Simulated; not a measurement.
# LiF (Fm-3m): Mg_Li, q = +1, part 2 of 2

Aim: the structure, spin and electronic states of Mg_Li in LiF (Fm-3m) with charge +1. The model is a cell of 54 host atoms with 1 Li taken out and 1 Mg put in.

Plane-wave PAW DFT, PBEsol; relaxation and single points of a defect supercell at fixed charge in a uniform background.

So far: Set-up; Relaxing the atoms, PBEsol.

## (3) Single point on the relaxed structure

Level of this step: plane-wave PAW DFT, PBEsol; single point of a charged defect supercell on the structure relaxed with PBEsol; PAW set soft_1.

Defect states can disperse in a cell of this size, so the energy is taken again at a 2×2×2 shifted mesh, on the relaxed structure. This run also reports how far each state near the gap is spread.

The sampling is now a 2×2×2 shifted mesh.

The input, qp1.point/input.yaml:

```yaml
crystal:
  checkpoint: "../qp1.relax.run"
  host: checkpoint
total_charge: 1
basis:
  ecutwfc: 420
  xc_grid: 2
hamiltonian:
  xc: pbesol
  pseudopotentials: { kind: paw, paw: { folder: soft_1 }, xc_functional: pbe }
kpoints:
  mp_grid: { grid: [2, 2, 2], shift: [0.5, 0.5, 0.5] }
scf:
  occupations: { method: fermi_dirac, width: 0.01 }
  max_iter: 80
output:
  forces: true
  eigenvalues: true
  charged_corrections:
    epsilon: 2.09
    static_epsilon: 9.46
    defect_position: [0.666667, 0.666667, 0.333333]
  eigenstates: { localisation: true }
  populations: true
  band_densities: [{ bands: [v1, v1] }, { bands: [c1, c1] }]
  write_density: true
  write_potential: true
  volumetric_format: npy
  elf: true
checkpoint:
  read: "../qp1.relax.run"
  write: "../qp1.point.run"
  compress: false
  write_wavefunctions: false
  write_every: 100000
```

On the command line:

```console
$ dft run input.yaml --threads 4 --pin off --max-ram 7536MiB --backend cpu --events-out ev --progress --plain --runs-dir out
```

Numbers of over 12 decimals in the logs are rounded to 6 here.

The log of the run:

```text
[...]
crystal.checkpoint: the structure is that of <dir>, a `relax` run, at its step 4: its result, under pbesol at a charge of 1 e; 54 atoms read, 0 with a starting moment; crystal.structure_sha256 for this input is
[...]
Crystal: 54 atoms, lattice volume = 434.138 Å³
Basis set: ecut = 420 eV, 8441 PW (Γ), exchange–correlation on 120×120×120 points (8 copies of the dense FFT grid, shifted against one another)
Bands: 192, of which v1, the nominal top of the filled ones, is band 138 counted from 1 (137 counted from 0)
Symmetry: 1 space group operations
[...]
k-points: 4 of 8 (time reversal used)
[...]
Stability of the state it starts from, as read at its close in the unpolarized treatment: not read negative (Ritz values of 1 − χ₀K, real part plus size of imaginary part, from 1.0 to 1.3, by its mixing steps under no symmetry)
[...]
iter 1 solved again at ethr=8.14e-7 eV; its pass at ethr=3.10e-3 eV (dr2=2.25e-3 eV) is discarded
[...]
SCF iter   6: F=-28892.331428 eV  HF=-28892.331428 eV  |F-HF|=5.64e-10  |Δ(HF+E_count)|=   5.97e-8  Δρ=1.13e-6  dr2=2.33e-9  ethr=3.62e-11  ⟨swp⟩=7.0  Hψ=3735  notcnv=0
SCF 1 converged in 6 iterations: F = -28892.331428 eV  dr2 = 2.33e-9
[...]
SCF converged after 6 iterations
Free energy (F): -28892.331428 eV
[...]
Internal energy: -28892.331428 eV  (E = F + TS)
E sigma→0 (E₀):  -28892.331428 eV
Fermi energy:    5.736790 eV
[...]
--- Forces (eV/Å), atoms counted from 1 ---
  atom   1  Li    -0.00016724    -0.00017708     0.00161778
  atom   2  F     -0.00045472    -0.00013441    -0.00050847
  [... 6 atoms left out ...]
  atom   9  Li    -0.00045926     0.00006085     0.00051893
  [... 3 atoms left out ...]
  atom  13  Li    -0.00013023     0.00047932     0.00022370
  [... 14 atoms left out ...]
  atom  28  F      0.00054791     0.00031313    -0.02794221
  [... 3 atoms left out ...]
  atom  32  F     -0.00007013    -0.02846595    -0.00045719
  [... 1 atom left out ...]
  atom  34  F      0.02799720    -0.00023846    -0.00026291
  [... 9 atoms left out ...]
  atom  44  F     -0.02802837    -0.00020809     0.00011925
  [... 1 atom left out ...]
  atom  46  F      0.00023965     0.02760681    -0.00014891
  [... 2 atoms left out ...]
  atom  49  Li     0.00033282     0.00051354     0.00051196
  atom  50  F     -0.00026581    -0.00056831     0.02769265
  atom  51  Mg    -0.00005659    -0.00047180    -0.00040170
  [... 3 atoms left out ...]
  max |Σ_I F_I| component: 1.05e-5 eV/Å
--- Charged-cell corrections in eV (Makov–Payne, q = +1.000 e, ε = 2.090 of the electrons, 9.460 with the ions) ---
[...]
E_corr1          = +1.314032  (monopole, q²α_M/2εL)
  F Makov-Payne    = n/a  (the rows are of the electrons' constant alone; dft place-levels tells what screens the charge)
[...]
--- Band table (eV) ---
[...]
[... further k-points left out ...]
--- Löwdin populations: 54 sites ---
  site symbol       q [e]
     0     Li      2.2161
     1      F      7.7179
  [... 6 atoms left out ...]
     8     Li      2.2217
  [... 3 atoms left out ...]
    12     Li      2.2217
  [... 14 atoms left out ...]
    27      F      7.7183
  [... 3 atoms left out ...]
    31      F      7.7183
  [... 1 atom left out ...]
    33      F      7.7183
  [... 9 atoms left out ...]
    43      F      7.7183
  [... 1 atom left out ...]
    45      F      7.7183
  [... 2 atoms left out ...]
    48     Li      2.2217
    49      F      7.7183
    50     Mg      8.3358
  [... 3 atoms left out ...]
  spilling = 0.005758 (of n_electrons = 276.000000)
--- Band densities, each state counted as filled ---
  window                                       electrons  max residual (eV)  cut levels
  bands: [v1, v1]                               2.000000             3.2e-9           1
  bands: [c1, c1]                               2.000000             4.1e-4           0
```

The job ended after 30 s (4 threads of Arm Neoverse V1, shared host; peak memory 1.8 GiB; 1.8 min of CPU time).

Under PBEsol at a 2×2×2 shifted mesh the largest force component on this structure is 0.03 eV/Å.

States next to the filling edge at the first k-point, on the run's own zero (eigenstates.tsv). The participation number counts the atoms that a state is spread over, of 54; bands count from 0.

```tsv
spin	band	energy (eV)	occupation	participation	largest share on	share
both	132	1.091	2.00	15.6	F8	0.13
both	133	1.091	2.00	15.6	F40	0.12
both	134	1.132	2.00	17.6	F4	0.10
both	135	1.132	2.00	17.6	F18	0.08
both	136	1.225	2.00	21.6	F6	0.08
both	137	1.225	2.00	21.6	F6	0.08
both	138	10.239	0.00	40.8	Mg51	0.06
both	139	11.434	0.00	49.8	Mg51	0.04
both	140	11.867	0.00	48.5	F6	0.04
both	141	12.001	0.00	44.2	F32	0.05
both	142	12.002	0.00	44.2	F50	0.04
```

Under PBEsol at the first k-point of a 2×2×2 shifted mesh, the highest filled state is spread over 22 of 54 atoms, and the lowest empty one, 9.01 eV above it, is spread over 41 of 54 atoms.

Valence electrons by atom (Löwdin), nearest atoms first, with the excess over far atoms of the same element, which can also hold differences between inequivalent host sites (the log counts sites from 0):

```tsv
atom	distance from the centre (Å)	electrons	excess
Mg51	0.01	8.336	-
F44	1.96	7.718	0.000
F50	1.96	7.718	0.000
F32	1.97	7.718	0.000
F46	1.97	7.718	0.000
F28	1.97	7.718	0.000
F34	1.97	7.718	0.000
Li13	2.90	2.222	0.004
```

Smooth density of the highest filled band in the ac plane at fractional y = 0.667, through the centre, with atoms of Li and Mg within 0.45 Å of it.

Ten steps, logarithmic in the rise over the least value, from '_' (-0.01 × 1e-3 Å⁻³) to '@' (1.61 × 1e-3 Å⁻³), each cell a mean:
```
::--==**####**==++++++**####**--==++++**####**==
..====##@@@@%%**++++**##@@@@%%++==++++##%%@@%%**
==++++**%%@@@@##++******%%@@@@##++****++%%@@@@##
++##%%****%%%%##**%%%%****%%@@##**%%%%****%%@@##
**%%@@@@******++++%%@@%%++**##****%%@@@@****##**
++%%@@@@%%++==--==%%@@@@%%++++++++##@@@@%%**++++
==**%%%%##++==--::**%%%%%%**++++--++##%%##**++++
====++**++==::::==++******++==--====++****++====
==++++**####**==------======--__==++++**####++..
==++**##@@@@%%**==----==++++==::--==++##%%@@%%++
++******%%@@@@##++--====++****==----==**%%@@@@##
++%%%%##**%%%%##++==++--==++++==--====::**%%%%##
**%%@@@@**++##**====**++::--==----==++++::**##**
++%%@@@@%%**++++--==****==::..::::==++++====++++
==**##%%%%**++++::::==++==--......::======--==++
==--++****++====::::::----::....::..::----------
--++++**####++==++==----==--::......::--====::__
==++++##@@@@%%**++++====++++==::......==++**==--
++**++**%%@@@@##++****====++++--::--::--++**++--
**%%%%++**%%%%##**%%%%**====++==--==++..==++++==
**%%@@%%****##**++%%@@%%**====----++**++--======
**%%@@@@%%****++++##@@@@%%**==--::==****++==----
++**%%%%%%**++++--++##%%##**++==::::======------
==::==++**++++++----++++++++++++::..--==++++==--
```
Columns run along a (8.5 Å), rows up along c (8.5 Å). Atoms in or near the plane, at fractional coordinates: Li at (0.01, 0.99), Li at (0.01, 0.33), Li at (0.00, 0.67), Li at (0.33, 0.00), Li at (0.32, 0.33), Li at (0.32, 0.68), Li at (0.67, 0.99), Mg at (0.67, 0.33), Li at (0.67, 0.68).

Smooth density of the lowest empty band in the ac plane at fractional y = 0.667, through the centre, with atoms of Li and Mg within 0.45 Å of it.

Ten steps, logarithmic in the rise over the least value, from '_' (0.09 × 1e-2 Å⁻³) to '@' (3.44 × 1e-2 Å⁻³), each cell a mean:
```
##**..::----::::==----==----..**##++==******++--
--==__..::::--::::::--------::..==----++++++++--
::______....::------====--::::......::==========
--::........::----======----::::::::::--========
--::::....__..::--========--::....::::--======--
::--::::..____..::==========....__..::--------::
::::--::::__==**====++++++++::****::::------::--
++::::----::--##**==********++**##==::======::==
++--::--====--==++++##########****==--======--::
::::--======++++****##############****++++====--
==----======++**####%%%%%%%%%%%%%%####**++++====
==----======++**####%%%%%%%%%%%%%%%%####**++++==
----------==++**######%%@@@@@@@@@@%%%%####**++==
::::::::::::--++**####%%@@@@%%%%@@@@%%######**--
==....::::__--==++##%%%%@@@@%%%%%%%%@@%%%%##**==
##**....::__==##****%%%%@@@@%%@@@@%%@@@@%%%%##**
****....::....++**++##%%%%@@%%%%@@%%%%@@%%%%##**
++--..::::::::..::==####%%%%@@%%%%%%%%@@%%%%####
**++==----::----==++**######%%@@@@@@@@@@%%%%####
**++====--------====++**####%%%%%%@@%%%%%%%%####
**++========--======++++**####%%%%%%%%%%%%%%####
**++======--------====++++****####%%####%%%%##**
==========--::------======++==++**##########**++
**==::------::++++::--====--::****++**######**++
```
Columns run along a (8.5 Å), rows up along c (8.5 Å). Atoms in or near the plane, at fractional coordinates: Li at (0.01, 0.99), Li at (0.01, 0.33), Li at (0.00, 0.67), Li at (0.33, 0.00), Li at (0.32, 0.33), Li at (0.32, 0.68), Li at (0.67, 0.99), Mg at (0.67, 0.33), Li at (0.67, 0.68).

ELF in the ac plane at fractional y = 0.667, through the centre, with atoms of Li and Mg within 0.45 Å of it. It is the smooth field of the valence electrons, not physical close to the nuclei.

Ten even steps from '0' (0.02) to '9' (0.96), each cell a mean:
```
970000048600000596000003
220011001100110022001100
000012100000121000001210
000001100010011000000110
012100000121000001210000
001200000012100000121000
400000374001002751000016
940000299300001895000018
960000048400000375000004
110011000000110000001100
000012100000121000001210
001001100010011000100110
012100000021000001210000
001200000012101100121000
500000263001002221010016
950000399200002212000007
870000058400000222100002
110011002100110022101100
000012100000121000001210
001001100010011000100110
012100000121000001210000
001210000012100000121000
300000164000001520000004
940000289400002993000018
```
Columns run along a (8.5 Å), rows up along c (8.5 Å). Atoms in or near the plane, at fractional coordinates: Li at (0.01, 0.99), Li at (0.01, 0.33), Li at (0.00, 0.67), Li at (0.33, 0.00), Li at (0.32, 0.33), Li at (0.32, 0.68), Li at (0.67, 0.99), Mg at (0.67, 0.33), Li at (0.67, 0.68).

From the caveats of place-levels on the PBEsol run of this state at a 2×2×2 shifted mesh, each cut to its opening words:

- charge +1: it parts from the run at its places by a charge that spreads by about 1.8 Å along one vector (1.2 Å or more is wide), by its potential at epsilon 2.09, taken [...]
- charge +1: its alignment with the host at atomic sites is doubtful: the cell is too small to show whether the defect's potential has decayed: take a larger one

## (4) Results

```yaml
charge: +1
total_moment: none, the run has no spin polarisation
energy_gained_in_the_first_finished_relaxation_of_this_state_as_set_up: 0.87 eV, from the randomly displaced start
largest_displacement_from_the_ideal_sites: 0.08 Å
neighbours_of_mg51: F 1.97, F 1.97, F 1.97, F 1.97, F 1.97, F 1.97 Å
move_of_mg51_off_its_site: 0.00 Å
highest_filled_state_at_the_first_k_point: spread over 22 of 54 atoms
lowest_empty_state_at_the_first_k_point: 9.01 eV above it, spread over 41 of 54 atoms
```

What this shows: At charge +1 the cell relaxes by 0.87 eV from its start (a figure that depends in part on that start) in its first finished relaxation; after the last one (PBEsol) atoms stand up to 0.08 Å from the ideal sites; at the first k-point the highest filled state is spread over 22 of 54 atoms and the lowest empty one lies 9.01 eV above it. place-levels (PBEsol) holds charge +1 at 0 μB, and puts (+1/0) at 8.76 eV (no change of the lowest state) above the valence top, with a gap of 9.06 eV. The energy fell by 0.872 eV from the randomly displaced start; against the sites as typed, Li47 ends farthest off, by 0.08 Å, once the mean shift is taken out. Against a neutral run at the same places, place-levels reads the difference in charge as wide (1.82 Å where it is widest against the cell, wide from 1.20 Å); the carrier so read can be that of either run. Keep in mind: the images are only 8.5 Å apart; PBEsol makes the gap too small and tends to spread out bound carriers.

[Logs are printed without paths, hosts, clocks, repeated set-up lines and the standing remarks that a program may print on its own settings, such as how far it seeks lower states.]

[Hosts, paths, dates, database ids (printed as entryN), source tags and the programs' standing remarks are cut or masked in the printed files.]

[A defect's name tells the site on which it was built; relaxed atoms can leave that site.]

[For some hosts the program warned that the k-mesh of the response run may be too coarse for force constants and the static dielectric constant; such warnings are not shown here.]
